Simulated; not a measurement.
## Li2HN (R3m): relaxing the cell for a phonon run

Task: relax Li2HN (R3m) tightly.

Calculated with an electronic-structure code; DFT LDA, scalar-relativistic, plane waves, PAW; PAW set soft_1.

### Step 1. The structure

Symmetry: R3m, No. 160, trigonal system. Conventional cell: a = 3.603 Å, b = 3.603 Å, c = 9.097 Å, α = 90.00°, β = 90.00°, γ = 120.00°. Nearest to Li lie 1 H at 1.76 Å and 3 N at 2.09 Å. Li has 4 N at 2.07 to 2.29 Å and 3 H at 2.08 Å nearest. Nearest to H lie 1 N at 1.03 Å and 4 Li at 1.76 to 2.08 Å. Nearest to N lie 1 H at 1.03 Å and 7 Li at 2.07 to 2.29 Å. Farther neighbours and most contacts between anions are not listed.

### Step 2. Probe on a coarse mesh

A quick single point on a coarse mesh tells whether the cell has a gap and how far it is from rest, which sets the k mesh and smearing that follow.

The input, input.yaml:

```yaml
crystal:
  lattice:
    - [1.8015508543, 1.0401258707, 3.0323412269]
    - [-1.8015508543, 1.0401258707, 3.0323412269]
    - [0.0, -2.0802517414, 3.0323412269]
  atoms:
    - { symbol: Li, position: [0.28221, 0.28221, 0.28221] }
    - { symbol: Li, position: [0.747246, 0.747246, 0.747246] }
    - { symbol: H, position: [0.088517, 0.088517, 0.088517] }
    - { symbol: "N", position: [0.975026, 0.975026, 0.975026] }
kpoints:
  mp_grid: { grid: [6, 6, 6] }
hamiltonian:
  xc: lda
  pseudopotentials: { kind: paw, paw: { folder: soft_1 }, xc_functional: pbe }
scf:
  occupations: { method: gaussian, width: 0.1 }
output:
  forces: true
  stress: true
  eigenvalues: true
```

Started as:

```
$ dft run input.yaml --threads 4 --pin off --max-ram 10240MiB --backend cpu --events-out ev --progress --plain --runs-dir out
```

Numbers of over 12 decimals in the logs are rounded to 6 here.

The log of the run:

```text
Engine: dft, x86_64-unknown-linux-gnu
Pseudopotentials: kind: paw
Pseudopotential: Li, paw, valence charge 3, recommended cutoff 420 eV (normal), soft_1/Li.paw
Pseudopotential: H, paw, valence charge 1, recommended cutoff 420 eV (normal), soft_1/H.paw
Pseudopotential: N, paw, valence charge 5, recommended cutoff 420 eV (normal), soft_1/N.paw
Functional definition: SPW92
  exchange = slater_x
[...]
k-point 1: bands = ["-41.2188", "-40.7188", "-11.3866", "-0.9850", "1.6538", "2.3348", "5.6193", "9.2380", "11.0263", "11.0495"]
  k-point 2: bands = ["-41.2108", "-40.7228", "-11.2440", "-1.4391", "0.6245", "2.0673", "6.6146", "9.3996", "10.8289", "11.0532"]
  k-point 31: bands = ["-41.2110", "-40.7222", "-11.0130", "-3.3815", "2.0527", "2.0527", "8.0711", "9.6965", "10.8183", "10.8183"]
[key lines of the parts left out:]
SCF converged after 6 iterations
Free energy (F): -794.738058 eV
Fermi energy:    3.713332 eV
P = ⅓ Tr σ = -4.7401 GPa (-47.401 kbar)
```

It took 0.34 s on 4 threads of Intel Xeon Platinum 8375C at 2.90GHz (Ice Lake), shared host; peak memory 0.48 GiB.

This step gave:

| Item | Value |
| --- | --- |
| pressure | -4.740 GPa |
| gap on the k-mesh | 2.450 eV |
| volume per atom | 8.523 Å³ |
| direct gap on mesh | 2.450 eV |

The coarse mesh shows a gap of 2.45 eV and a pressure of -4.7 GPa.

### Step 3. Bringing the structure to rest

The cell and atoms are relaxed, since residual forces and stress would shift the frequencies.

input.yaml, the sections that differ from step 2:

```yaml
kpoints:
  mp_grid: { grid: [9, 9, 9] }
scf:
  occupations: { method: gaussian, width: 0.02 }
output:
  forces: true
  stress: true
  eigenvalues: true
  write_density: true
  write_potential: true
  elf: true
  volumetric_format: npy
relax:
  adjacent_minimum: "off"
  f_tol: 0.005
  max_steps: 80
  cell: { stress_tol: 0.05 }
# crystal, hamiltonian: as in step 2
```

The log of the run:

```text
[...]
Crystal: 4 atoms, lattice volume = 34.093 Å³
Basis set: ecut = 420 eV, 665 PW (Γ)
Bands: 10, of which v1, the nominal top of the filled ones, is band 6 counted from 1 (5 counted from 0)
Symmetry: 6 space group operations
[...]
k-points: 85 of 729 (time reversal used)
[...]
SCF iter   1: F=—  HF=-795.243865 eV  |F-HF|=—  |Δ(HF+E_count)|=         —  Δρ=6.65e-2  dr2=1.99e0  ethr=3.10e-3  ⟨swp⟩=4.0  Hψ=4779  notcnv=0
[...]
SCF iter   6: F=-794.738269 eV  HF=-794.738269 eV  |F-HF|=1.28e-9  |Δ(HF+E_count)|=   1.89e-7  Δρ=4.17e-6  dr2=4.63e-9  ethr=8.33e-10  ⟨swp⟩=8.1  Hψ=5166  notcnv=0
SCF 1 converged in 6 iterations: F = -794.738269 eV  dr2 = 4.63e-9
[...]
relax step   1: F+E_penalty+E_count = -794.73826927 eV  Δ(F+E_penalty+E_count) = +0.000e0 eV  max|allowed force component| = 1.123e-1 eV/Å  Δτ_max = 0.0000 Å  P = -4.742 GPa  Ω = 34.093 Å³  (6 SCF iters, dr2 threshold 1.00e-7 eV, accepted)
Crystal: 4 atoms, lattice volume = 32.733 Å³
Basis set: ecut = 420 eV, 623 PW (Γ)
[...]
iter 1 solved again at ethr=4.00e-5 eV; its pass at ethr=3.10e-3 eV (dr2=4.80e-3 eV) is discarded
[...]
SCF iter   6: F=-794.773810 eV  HF=-794.773810 eV  |F-HF|=2.16e-12  |Δ(HF+E_count)|=  2.18e-10  Δρ=3.21e-7  dr2=1.24e-11  ethr=1.30e-11  ⟨swp⟩=4.3  Hψ=3715  notcnv=0
SCF 2 converged in 6 iterations: F = -794.773810 eV  dr2 = 1.24e-11
relax step   2: F+E_penalty+E_count = -794.77380964 eV  Δ(F+E_penalty+E_count) = -3.554e-2 eV  max|allowed force component| = 5.290e-2 eV/Å  Δτ_max = 0.0067 Å  P = -2.787 GPa  Ω = 32.733 Å³  energy of the carried Pulay correction = +2.480e-3 eV  (6 SCF iters, dr2 threshold 4.00e-7 eV, accepted)
Crystal: 4 atoms, lattice volume = 30.950 Å³
Basis set: ecut = 420 eV, 609 PW (Γ)
[...]
SCF iter   6: F=-794.791760 eV  HF=-794.791760 eV  |F-HF|=2.27e-13  |Δ(HF+E_count)|=  3.99e-10  Δρ=3.74e-7  dr2=1.62e-11  ethr=2.58e-11  ⟨swp⟩=4.7  Hψ=3780  notcnv=0
SCF 3 converged in 6 iterations: F = -794.791760 eV  dr2 = 1.62e-11
relax step   3: F+E_penalty+E_count = -794.79175972 eV  Δ(F+E_penalty+E_count) = -1.795e-2 eV  max|allowed force component| = 1.054e-2 eV/Å  Δτ_max = 0.0113 Å  P = +0.393 GPa  Ω = 30.950 Å³  energy of the carried Pulay correction = +5.890e-3 eV  (6 SCF iters, dr2 threshold 4.00e-7 eV, accepted)
[...]
relax step   4: F+E_penalty+E_count = -794.79163336 eV  Δ(F+E_penalty+E_count) = +1.264e-4 eV  max|allowed force component| = 3.496e-3 eV/Å  Δτ_max = 0.0012 Å  P = -0.020 GPa  Ω = 31.142 Å³  energy of the carried Pulay correction = +5.514e-3 eV  (6 SCF iters, dr2 threshold 4.00e-7 eV, accepted)
[...]
relax step   5: F+E_penalty+E_count = -794.78798122 eV  Δ(F+E_penalty+E_count) = +3.652e-3 eV  max|allowed force component| = 3.592e-3 eV/Å  Δτ_max = 0.0000 Å  P = -0.201 GPa  Ω = 31.142 Å³  stress off target by 2.54e-1 GPa  SCF on the basis re-selected at this cell (its energy is not comparable with the rows above)  (6 SCF iters)
[...]
relax step   6: F+E_penalty+E_count = -794.78824393 eV  Δ(F+E_penalty+E_count) = -2.627e-4 eV  max|allowed force component| = 3.045e-3 eV/Å  Δτ_max = 0.0013 Å  P = -0.007 GPa  Ω = 31.040 Å³  energy of the carried Pulay correction = +1.849e-4 eV  (6 SCF iters, dr2 threshold 1.61e-7 eV, accepted)
[...]
SCF iter   7: F=-794.788029 eV  HF=-794.788029 eV  |F-HF|=2.27e-13  |Δ(HF+E_count)|=  2.27e-13  Δρ=1.53e-9  dr2=3.47e-16  ethr=1.00e-12  ⟨swp⟩=2.0  Hψ=2328  notcnv=0
SCF 7 converged in 7 iterations: F = -794.788029 eV  dr2 = 3.47e-16
relax step   7: F+E_penalty+E_count = -794.78802881 eV  Δ(F+E_penalty+E_count) = +2.151e-4 eV  max|allowed force component| = 3.054e-3 eV/Å  Δτ_max = 0.0000 Å  P = -0.013 GPa  Ω = 31.040 Å³  stress off target by 2.99e-2 GPa  SCF on the basis re-selected at this cell (its energy is not comparable with the rows above)  (7 SCF iters)
[...]
SCF converged after 7 iterations
Free energy (F): -794.788029 eV
[...]
Internal energy: -794.788029 eV  (E = F + TS)
E sigma→0 (E₀):  -794.788029 eV
Fermi energy:    4.509908 eV
[...]
--- Forces (eV/Å), atoms counted from 1 ---
  atom   1  Li     0.00000000     0.00000000     0.00305368
  atom   2  Li     0.00000000    -0.00000000    -0.00160214
  atom   3  H      0.00000000     0.00000000    -0.00089045
  atom   4  N      0.00000000     0.00000000    -0.00056115
  max |Σ_I F_I| component: 5.56e-8 eV/Å
--- Stress (GPa, compression-positive) ---
       -0.003881       0.000000       0.000000
        0.000000      -0.003881       0.000000
       -0.000000       0.000000      -0.029876
  P = ⅓ Tr σ = -0.0125 GPa (-0.125 kbar)
--- Band table (eV; the first three rows and the last of 85) ---
[...]
--- Relaxed structure (5 steps of the walk, 5 accepted, 2 SCFs on fresh bases) ---
  F+E_penalty+E_count = -794.78802881 eV   max|allowed force component| = 3.054e-3 eV/Å   (the final SCF, on the basis selected at the relaxed cell)
  cell:  # Å, volume = 31.0400 Å³
    - [1.748820, 1.009682, 2.929814]
    - [-1.748820, 1.009682, 2.929814]
    - [0, -2.019364, 2.929814]
  atoms:
    - { symbol: Li, position: [0.283579, 0.283579, 0.283579] }
    - { symbol: Li, position: [0.745643, 0.745643, 0.745643] }
    - { symbol: H, position: [0.090411, 0.090411, 0.090411] }
    - { symbol: N, position: [0.973366, 0.973366, 0.973366] }
```

Run time: 4.9 s. Hardware: 4 threads; peak memory 0.57 GiB; 17 s of CPU time.

Relaxation path:

```csv
step,energy less that of the first step (eV),largest force component (eV/Å),pressure (GPa),volume (Å³)
1,0.0000,0.1123,-4.74,34.09
2,-0.0355,0.0529,-2.79,32.73
3,-0.0535,0.0105,0.39,30.95
4,-0.0534,0.0035,-0.02,31.14
5*,-0.0497,0.0036,-0.20,31.14
6,-0.0500,0.0030,-0.01,31.04
7*,-0.0498,0.0031,-0.01,31.04
```

Relaxation steps marked * repeat the geometry before them on a plane-wave basis chosen anew for their cell, so energy and pressure can jump there.

Forces are held to the 6 operations that the run works with; a distortion that breaks them can't arise in this run.

```csv
"conventional cell, symmetrised",before,after,change
a (Å),3.603,3.498,-2.9 %
b (Å),3.603,3.498,-2.9 %
c (Å),9.097,8.789,-3.4 %
volume (Å³/atom),8.52,7.76,-9.0 %
```

The atoms that moved most (Å, as changes of fractional coordinates times the final cell):

```csv
atom,dx,dy,dz,length
H3,0.000,0.000,0.017,0.017
N4,0.000,0.000,-0.015,0.015
Li2,0.000,0.000,-0.014,0.014
Li1,0.000,0.000,0.012,0.012
```

The relaxed structure:

```cif
data_structure
_symmetry_space_group_name_H-M 'P 1'
_symmetry_Int_Tables_number 1
_cell_length_a 3.5583
_cell_length_b 3.5583
_cell_length_c 3.5583
_cell_angle_alpha 58.875
_cell_angle_beta 58.875
_cell_angle_gamma 58.875
_cell_volume 31.04
loop_
_atom_site_label
_atom_site_type_symbol
_atom_site_fract_x
_atom_site_fract_y
_atom_site_fract_z
_atom_site_occupancy
Li1 Li 0.28358 0.28358 0.28358 1
Li2 Li 0.74564 0.74564 0.74564 1
H3 H 0.09041 0.09041 0.09041 1
N4 N 0.97337 0.97337 0.97337 1
```

Numbers from this step:

- pressure: -0.01255 GPa
- gap on the k-mesh: 2.889 eV
- volume per atom: 7.760 Å³
- direct gap on mesh: 2.889 eV

ELF in the ac plane of the conventional cell at fractional y = 0.000, with atoms of Li and H and N within 0.2 Å of it. It is the smooth field of the valence electrons, not physical close to the nuclei.

Ten even steps from '0' (0.02) to '9' (0.95), each cell a mean:
```
77775310146777
99753100024689
99731000002489
55310000000145
10001233321000
53003567652014
97114788763038
63014777763015
00014555543100
00012222222100
00000011100000
00000000000000
00011222221100
00124555553200
00135677765210
00035677764200
52013566552013
97101344321038
74000112110025
11100000000111
55543100013555
78886300147887
36887410158885
14887410258873
```
Columns run along a (3.5 Å), rows up along c (8.8 Å), edges of the conventional cell, whose origin can differ from the input's. Atoms in or near the plane, at fractional coordinates: Li at (0.00, 0.72), Li at (0.00, 0.25), H at (0.00, 0.91), N at (0.00, 0.03).

Electrostatic potential energy in the ac plane of the conventional cell at fractional y = 0.000, with atoms of Li and H and N within 0.2 Å of it. With pseudopotentials it is smooth inside the atoms' cores, unlike the true potential.

Ten even steps from '0' (-35 eV) to '9' (7 eV), each cell a mean:
```
02699999999851
03899998999972
14899999999973
78899999999987
77899999999987
24689999999853
01589999999730
23689999999852
67899999999987
99999999999999
99999999999999
99999999999999
99999999999999
99999999999999
99999999999999
88999999999988
34789999999864
01589999998730
13689999999742
67899999999987
89999999999999
45899999999975
00489999999720
00389999999710
```
Columns run along a (3.5 Å; values clipped at the 3rd and 97th percentile), rows up along c (8.8 Å), edges of the conventional cell, whose origin can differ from the input's. Atoms in or near the plane, at fractional coordinates: Li at (0.00, 0.72), Li at (0.00, 0.25), H at (0.00, 0.91), N at (0.00, 0.03).

Valence density in the ac plane of the conventional cell at fractional y = 0.000, with atoms of Li and H and N within 0.2 Å of it. It is the smooth field of the valence electrons, not physical close to the nuclei.

Ten steps, logarithmic in the rise over the least value, from '_' (0.0 e/Å³) to '@' (8.4 e/Å³), each cell a mean:
```
##**++==::........::--==**##
****==--....______..::--++**
++==--::..__________..::--++
::::....______________..::::
......__....................
##**::....::::::::......==**
@@%%==::::::------::::::**@@
%%**--..::::------::::..==##
::........::::::::::........
________....::::......______
__________........__________
____________......__________
__________..........________
______....::::::::::..______
____....::::------::::..____
........::::------::::......
##++::..::::::::::::....--**
@@%%==........::........**@@
%%##--..__........____..++##
--::....______________....::
----::::..________....::----
****==--::..____....::==++**
####**==--::......::--++####
####**++--::......::--++####
```
Columns run along a (3.5 Å), rows up along c (8.8 Å), edges of the conventional cell, whose origin can differ from the input's. Atoms in or near the plane, at fractional coordinates: Li at (0.00, 0.72), Li at (0.00, 0.25), H at (0.00, 0.91), N at (0.00, 0.03).

In this step the volume went from 8.52 to 7.76 Å³/atom.

### Step 4. Relaxation

The relaxation is repeated from its end on the same settings, as a check that it has come to rest.

input.yaml, the sections that differ from step 3:

```yaml
crystal:
  lattice:
    - [1.748820175, 1.0096817988, 2.9298144982]
    - [-1.748820175, 1.0096817988, 2.9298144982]
    - [0.0, -2.0193635977, 2.9298144982]
  atoms:
    - { symbol: Li, position: [0.2835791428, 0.2835791428, 0.2835791428] }
    - { symbol: Li, position: [0.7456431609, 0.7456431609, 0.7456431609] }
    - { symbol: H, position: [0.0904111664, 0.0904111664, 0.0904111664] }
    - { symbol: "N", position: [0.9733655299, 0.9733655299, 0.9733655299] }
# kpoints, hamiltonian, scf, output, relax: as in step 3
```

The log of the run:

```text
[...]
Crystal: 4 atoms, lattice volume = 31.040 Å³
Basis set: ecut = 420 eV, 609 PW (Γ)
Bands: 10, of which v1, the nominal top of the filled ones, is band 6 counted from 1 (5 counted from 0)
Symmetry: 6 space group operations
[...]
k-points: 85 of 729 (time reversal used)
[...]
cell:  # Å, volume = 31.0400 Å³
    - [1.748820, 1.009682, 2.929814]
    - [-1.748820, 1.009682, 2.929814]
    - [0.0, -2.019364, 2.929814]
  atoms:
    - { symbol: Li, position: [0.2835791428, 0.2835791428, 0.283579] }
    - { symbol: Li, position: [0.7456431609, 0.7456431609, 0.7456431609] }
    - { symbol: H, position: [0.0904111664, 0.0904111664, 0.0904111664] }
    - { symbol: N, position: [0.9733655299, 0.9733655299, 0.973366] }
[key lines of the parts left out:]
SCF converged after 7 iterations
Free energy (F): -794.788029 eV
Fermi energy:    4.509908 eV
P = ⅓ Tr σ = -0.0125 GPa (-0.125 kbar)
```

Run time: 1.4 s. Hardware: 4 threads; peak memory 0.56 GiB.

Little changed from the start: no atom moved by 0.005 Å and no cell edge by 0.1 %.

Valence density in the ac plane of the conventional cell at fractional y = 0.000, with atoms of Li and H and N within 0.2 Å of it. It is the smooth field of the valence electrons, not physical close to the nuclei.

Ten steps, logarithmic in the rise over the least value, from '_' (0.0 e/Å³) to '@' (8.4 e/Å³), each cell a mean:
```
##**++==::........::--==**##
****==--....______..::--++**
++==--::..__________..::--++
::::....______________..::::
......__....................
##**::....::::::::......==**
@@%%==::::::------::::::**@@
%%**--..::::------::::..==##
::........::::::::::........
________....::::......______
__________........__________
____________......__________
__________..........________
______....::::::::::..______
____....::::------::::..____
........::::------::::......
##++::..::::::::::::....--**
@@%%==........::........**@@
%%##--..__........____..++##
--::....______________....::
----::::..________....::----
****==--::..____....::==++**
####**==--::......::--++####
####**++--::......::--++####
```
Columns run along a (3.5 Å), rows up along c (8.8 Å), edges of the conventional cell, whose origin can differ from the input's. Atoms in or near the plane, at fractional coordinates: Li at (0.00, 0.72), Li at (0.00, 0.25), H at (0.00, 0.91), N at (0.00, 0.03).

Electrostatic potential energy in the ac plane of the conventional cell at fractional y = 0.000, with atoms of Li and H and N within 0.2 Å of it. With pseudopotentials it is smooth inside the atoms' cores, unlike the true potential.

Ten even steps from '0' (-35 eV) to '9' (7 eV), each cell a mean:
```
02699999999851
03899998999972
14899999999973
78899999999987
77899999999987
24689999999853
01589999999730
23689999999852
67899999999987
99999999999999
99999999999999
99999999999999
99999999999999
99999999999999
99999999999999
88999999999988
34789999999864
01589999998730
13689999999742
67899999999987
89999999999999
45899999999975
00489999999720
00389999999710
```
Columns run along a (3.5 Å; values clipped at the 3rd and 97th percentile), rows up along c (8.8 Å), edges of the conventional cell, whose origin can differ from the input's. Atoms in or near the plane, at fractional coordinates: Li at (0.00, 0.72), Li at (0.00, 0.25), H at (0.00, 0.91), N at (0.00, 0.03).

ELF in the ac plane of the conventional cell at fractional y = 0.000, with atoms of Li and H and N within 0.2 Å of it. It is the smooth field of the valence electrons, not physical close to the nuclei.

Values, 24 rows by 14 columns, each cell a mean:
```
0.67 0.72 0.73 0.68 0.57 0.33 0.13 0.07 0.18 0.43 0.61 0.71 0.74 0.70
0.95 0.90 0.74 0.54 0.36 0.16 0.07 0.04 0.09 0.23 0.42 0.61 0.82 0.92
0.95 0.90 0.67 0.38 0.18 0.07 0.04 0.03 0.05 0.10 0.24 0.48 0.78 0.93
0.58 0.51 0.31 0.15 0.09 0.09 0.10 0.10 0.10 0.08 0.10 0.19 0.40 0.55
0.12 0.08 0.05 0.07 0.16 0.28 0.36 0.39 0.34 0.24 0.12 0.06 0.06 0.09
0.51 0.33 0.06 0.10 0.33 0.57 0.66 0.68 0.64 0.50 0.23 0.06 0.14 0.41
0.92 0.68 0.15 0.13 0.45 0.70 0.77 0.78 0.76 0.64 0.32 0.08 0.32 0.82
0.62 0.38 0.08 0.17 0.49 0.68 0.73 0.74 0.72 0.63 0.37 0.10 0.16 0.49
0.10 0.05 0.06 0.21 0.41 0.50 0.52 0.52 0.52 0.48 0.34 0.14 0.04 0.06
0.02 0.03 0.08 0.16 0.24 0.27 0.28 0.28 0.28 0.26 0.22 0.13 0.05 0.03
0.03 0.04 0.06 0.08 0.10 0.11 0.12 0.12 0.12 0.11 0.10 0.08 0.05 0.04
0.03 0.04 0.05 0.06 0.07 0.08 0.08 0.08 0.08 0.08 0.07 0.05 0.04 0.03
0.04 0.05 0.08 0.14 0.20 0.26 0.28 0.29 0.28 0.24 0.18 0.11 0.07 0.05
0.05 0.07 0.15 0.28 0.42 0.52 0.56 0.57 0.55 0.49 0.37 0.23 0.11 0.06
0.04 0.07 0.17 0.37 0.56 0.66 0.69 0.70 0.69 0.63 0.50 0.29 0.12 0.06
0.05 0.05 0.11 0.30 0.54 0.66 0.69 0.70 0.69 0.63 0.47 0.22 0.07 0.05
0.49 0.29 0.07 0.14 0.37 0.53 0.58 0.59 0.57 0.49 0.28 0.09 0.13 0.38
0.94 0.74 0.18 0.05 0.17 0.33 0.40 0.42 0.38 0.28 0.12 0.05 0.39 0.85
0.70 0.47 0.11 0.03 0.07 0.15 0.20 0.22 0.19 0.12 0.05 0.03 0.23 0.56
0.17 0.14 0.12 0.11 0.09 0.08 0.08 0.09 0.08 0.08 0.10 0.11 0.13 0.15
0.54 0.56 0.55 0.47 0.32 0.15 0.07 0.05 0.09 0.21 0.38 0.51 0.56 0.55
0.73 0.78 0.81 0.77 0.62 0.31 0.10 0.06 0.15 0.43 0.69 0.80 0.81 0.76
0.37 0.61 0.83 0.85 0.74 0.42 0.14 0.07 0.21 0.56 0.79 0.86 0.77 0.51
0.17 0.46 0.77 0.81 0.72 0.43 0.16 0.09 0.23 0.57 0.77 0.82 0.69 0.34
```
Columns run along a (3.5 Å), rows up along c (8.8 Å), edges of the conventional cell, whose origin can differ from the input's. Atoms in or near the plane, at fractional coordinates: Li at (0.00, 0.72), Li at (0.00, 0.25), H at (0.00, 0.91), N at (0.00, 0.03).

In this step the volume went from 7.76 to 7.76 Å³/atom.

(Continued in part 2 of 2.)

[Logs are printed without paths, hosts, clocks, repeated set-up lines and the standing remarks that a program may print on its own settings, such as how far it seeks lower states.]

[Hosts, paths, dates, database ids (printed as entryN), source tags and the programs' standing remarks are cut or masked in the printed files.]
